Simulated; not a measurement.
# Hf_i (6-fold void) in HfO2 (P2_1/c): charge-transition levels and formation energies, part 2 of 2

Aim: at which Fermi levels does Hf_i (6-fold void) in HfO2 (P2_1/c) change its charge? The model is a cell of 96 host atoms with 1 Hf put in.

Place-levels on r2SCAN runs: charge-transition levels and formation energies with image-charge correction and potential alignment at the atomic sites; PAW set soft_1.

So far: Set-up; The runs of each charge state; place-levels, r2SCAN.

**3. place-levels, r2SCAN (continued)**

Levels between the charges placed, in eV above the valence top:

```
        gap (eV)  (+4/+3)  (+3/+2)  (+2/+1)  (+1/0)
r2SCAN      4.60     2.59     3.27     3.49    3.95
```

Corrections by state:

```
charge  moment (μB)  image terms and alignment (eV)  band filling (eV)                                  ε used  over the lowest of its charge, as the program ranks them, band filling apart (eV)
    +4          0.0                           3.031                  -  principal values (14.94, 18.84, 20.97)                                                                              0.000
    +3          1.0                           1.997                  -  principal values (14.94, 18.84, 20.97)                                                                              0.000
    +2          0.0                           1.191                  -  principal values (14.94, 18.84, 20.97)                                                                              0.000
    +1          1.0                           0.484                  -  principal values (14.94, 18.84, 20.97)                                                                              0.000
     0          0.0                           0.000                  -                                       -                                                                              0.000
```

The charged structures listed were also run neutral, and place-levels reads from each pair, by the potential or the spins, how wide the charge is by which they differ; that can be the carrier of either run.

```
charge  rms radius (Å)  spread where it is widest against the cell (Å)  wide from (Å)  reading
    +4             4.3                                            2.57           1.81     wide
    +3             2.5                                            1.68           1.81   narrow
    +2             4.5                                            2.84           1.75     wide
    +1             2.7                                            1.86           1.75     wide
```

The neutral runs of these pairs need not share the spin of the lowest neutral state, and very wide values only mean spread over the cell.

From the program's caveats on the states, each cut to its opening words:

- charge +4: it parts from the run at its places by a charge that spreads by about 2.6 Å along one vector (1.8 Å or more is wide), by its potential at epsilon [[5.04, 0, [...]
- charge +4: its alignment with the host at atomic sites is doubtful: the mean over the far sites moves by +0.0627 eV from their farther parts to their nearer, more than [...]
- charge +3 (1 μB): it parts from the run that its charge is read beside by 3 carriers, of which the mean alone is read, by the spins about the atoms: that is narrow, but one of [...]
- charge +3 (1 μB): its alignment with the host at atomic sites is doubtful: the mean over the far sites moves by +0.0554 eV from their farther parts to their nearer, more than [...]
- charge +3 (1 μB), +1 (1 μB): flagged: stability check not made
- charge +2: it parts from the run at its places by a charge that spreads by about 2.8 Å along one vector (1.7 Å or more is wide), by its potential at epsilon [[5.04, 0, [...]
- charge +2: its displacements don't fall off away from the defect: farther atoms stand 0.034 Å off the host's places
- charge +1 (1 μB): it parts from the run at its places by a charge that spreads by about 1.9 Å along one vector (1.7 Å or more is wide), by the spins about the atoms, where the [...]

The host's formation energy from the elements is -3.796 eV per atom; it sets how far the chemical potentials can move.

Limit set by the element alone; other compounds of these elements are not counted. Chemical potentials from the elements' reference states: Hf 0.00 eV, O -5.69 eV. Formation energies (Hf-rich), with the Fermi level at the valence top and at the conduction bottom (gap 4.60 eV):

```
charge  at valence top (eV)  at conduction bottom (eV)  correction included (eV)
    +4                -7.71                      10.67                      3.03
    +3                -5.12                       8.67                      2.00
    +2                -1.84                       7.35                      1.19
    +1                 1.65                       6.24                      0.48
     0                 5.60                       5.60                      0.00
```

(Fermi level (eV), lowest formation energy (eV)): (0.00, -7.71), (0.42, -6.04), (0.83, -4.37), (1.25, -2.70), (1.67, -1.03), (2.09, 0.64), (2.51, 2.32), (2.93, 3.66), (3.34, 4.85), (3.76, 5.41), (4.18, 5.60), (4.60, 5.60)

Limit set by the element alone; other compounds of these elements are not counted. Chemical potentials from the elements' reference states: O 0.00 eV, Hf -11.39 eV. Formation energies (O-rich), with the Fermi level at the valence top and at the conduction bottom (gap 4.60 eV):

```
charge  at valence top (eV)  at conduction bottom (eV)  correction included (eV)
    +4                 3.68                      22.06                      3.03
    +3                 6.27                      20.06                      2.00
    +2                 9.55                      18.74                      1.19
    +1                13.04                      17.63                      0.48
     0                16.99                      16.99                      0.00
```

Fermi level (eV), lowest formation energy (eV) and a bar from the least value:
```
     0.00       3.68 
     0.42       5.35 ####
     0.83       7.02 ########
     1.25       8.69 ###########
     1.67      10.36 ###############
     2.09      12.03 ###################
     2.51      13.71 #######################
     2.93      15.05 ##########################
     3.34      16.23 ############################
     3.76      16.80 ##############################
     4.18      16.99 ##############################
     4.60      16.99 ##############################
```

**4. The same at the relaxations' own k-points**

The relaxations' own energies give the levels at their sampling, for comparison.

Input file levels.relax_mesh.yaml:

```yaml
host:
  run: host.relax.run
  levels_from: { run: edges.relax.run }
states: [q0.relax.run, qp1_M1.relax.run, qp2.relax.run, qp3_M1.relax.run, qp4.relax.run]
chemical_potentials:
  Hf:
    energy: -15733.791958
    dataset: "<sha256 of the dataset>"
```

Started as:

```console
$ dft place-levels levels.relax_mesh.yaml -- --threads 5 --pin off --max-ram 37683MiB
```

What it wrote:

```text
(+4/+3) 2.594 eV above the valence edge, 2.001 eV under the conduction edge
(+3/+2) 3.268 eV above the valence edge, 1.327 eV under the conduction edge
(+2/+1) 3.492 eV above the valence edge, 1.103 eV under the conduction edge
(+1/0) 3.963 eV above the valence edge, 0.633 eV under the conduction edge
formation energy of charge +4: -7.706 eV with the Fermi level at the valence edge
formation energy of charge +3: -5.111 eV with the Fermi level at the valence edge
formation energy of charge +2: -1.843 eV with the Fermi level at the valence edge
formation energy of charge +1: +1.649 eV with the Fermi level at the valence edge
formation energy of charge 0: +5.612 eV with the Fermi level at the valence edge
  edges by r2scan of host.levels_from (edges.relax.run), its mesh sampled to repeats of 30.69 Å (the valence edge +0.096 eV and the conduction edge -0.182 eV from those of the host's own run), gap 4.596 eV; the host is sampled to repeats of 14.56 Å
[... the lines on each state left out ...]
```

Wall time 0.22 s (5 threads of AMD EPYC 7R13 (Zen 3), shared host).

Levels between neighbouring charges, in eV above the valence top:

```
                        gap (eV)  (+4/+3)  (+3/+2)  (+2/+1)  (+1/0)
one point at (¼, ¼, ¼)      4.60     2.59     3.27     3.49    3.96
  a 2×2×2 shifted mesh      4.60     2.59     3.27     3.49    3.95
```

Going from one point at (¼, ¼, ¼) to a 2×2×2 shifted mesh moves the levels that carry no band-filling term by up to 0.01 eV and formation energies against the elements by up to 0.01 eV.

**5. What came out**

| Quantity | Value |
| --- | --- |
| gap of the host | 4.60 eV (r2SCAN) |
| level (plus 4/plus 3) | 2.59 eV above the valence top |
| level (plus 3/plus 2) | 3.27 eV above the valence top |
| level (plus 2/plus 1) | 3.49 eV above the valence top |
| level (plus 1/0) | 3.95 eV above the valence top |
| lowest of the charges placed, just above the valence top (0.02 eV) | +4 |
| lowest of the charges placed, just below the conduction bottom (0.02 eV) | 0 |
| lowest formation energy at mid-gap of the charges run, Hf-rich | 1.48 eV |
| lowest formation energy at mid-gap of the charges run, O-rich | 12.87 eV |

Of the charges placed (0, +1, +2, +3 and +4), the lowest changes at 2.59 eV (+4/+3), 3.27 eV (+3/+2), 3.49 eV (+2/+1) and 3.95 eV (+1/0) above the valence top, in a gap of 4.60 eV. Charges above +4 and below 0 were not placed, so these runs say nothing of levels that involve them. States placed: +4 at 0 μB; +3 at 1 μB; +2 at 0 μB; +1 at 1 μB; 0 at 0 μB. Other spin states or structures, where not listed, weren't placed. Corrections reach 3.0 eV, so the cell is small for these charges and their levels are rough. Going from one point at (¼, ¼, ¼) to a 2×2×2 shifted mesh moves the levels that carry no band-filling term by up to 0.01 eV and formation energies against the elements by up to 0.01 eV. The program doubts the alignment of potentials for at least one state, a sign that the cell is small. What this leaves open: r2SCAN makes the gap too small and tends to spread out bound carriers; where a gas molecule sets a chemical potential or the host's formation energy, its binding is uncorrected; spin–orbit coupling, which can matter with heavy atoms, is left out.

[Logs are printed without paths, hosts, clocks, repeated set-up lines and the standing remarks that a program may print on its own settings, such as how far it seeks lower states.]

[Hosts, paths, dates, database ids (printed as entryN), source tags and the programs' standing remarks are cut or masked in the printed files.]

[Where a table of states has a column of steps, it counts the stored structures, which are thinned; the runs took as many ionic steps or more.]

[A defect's name tells the site on which it was built; relaxed atoms can leave that site.]

[For some hosts the program warned that the k-mesh of the response run may be too coarse for force constants and the static dielectric constant; such warnings are not shown here.]
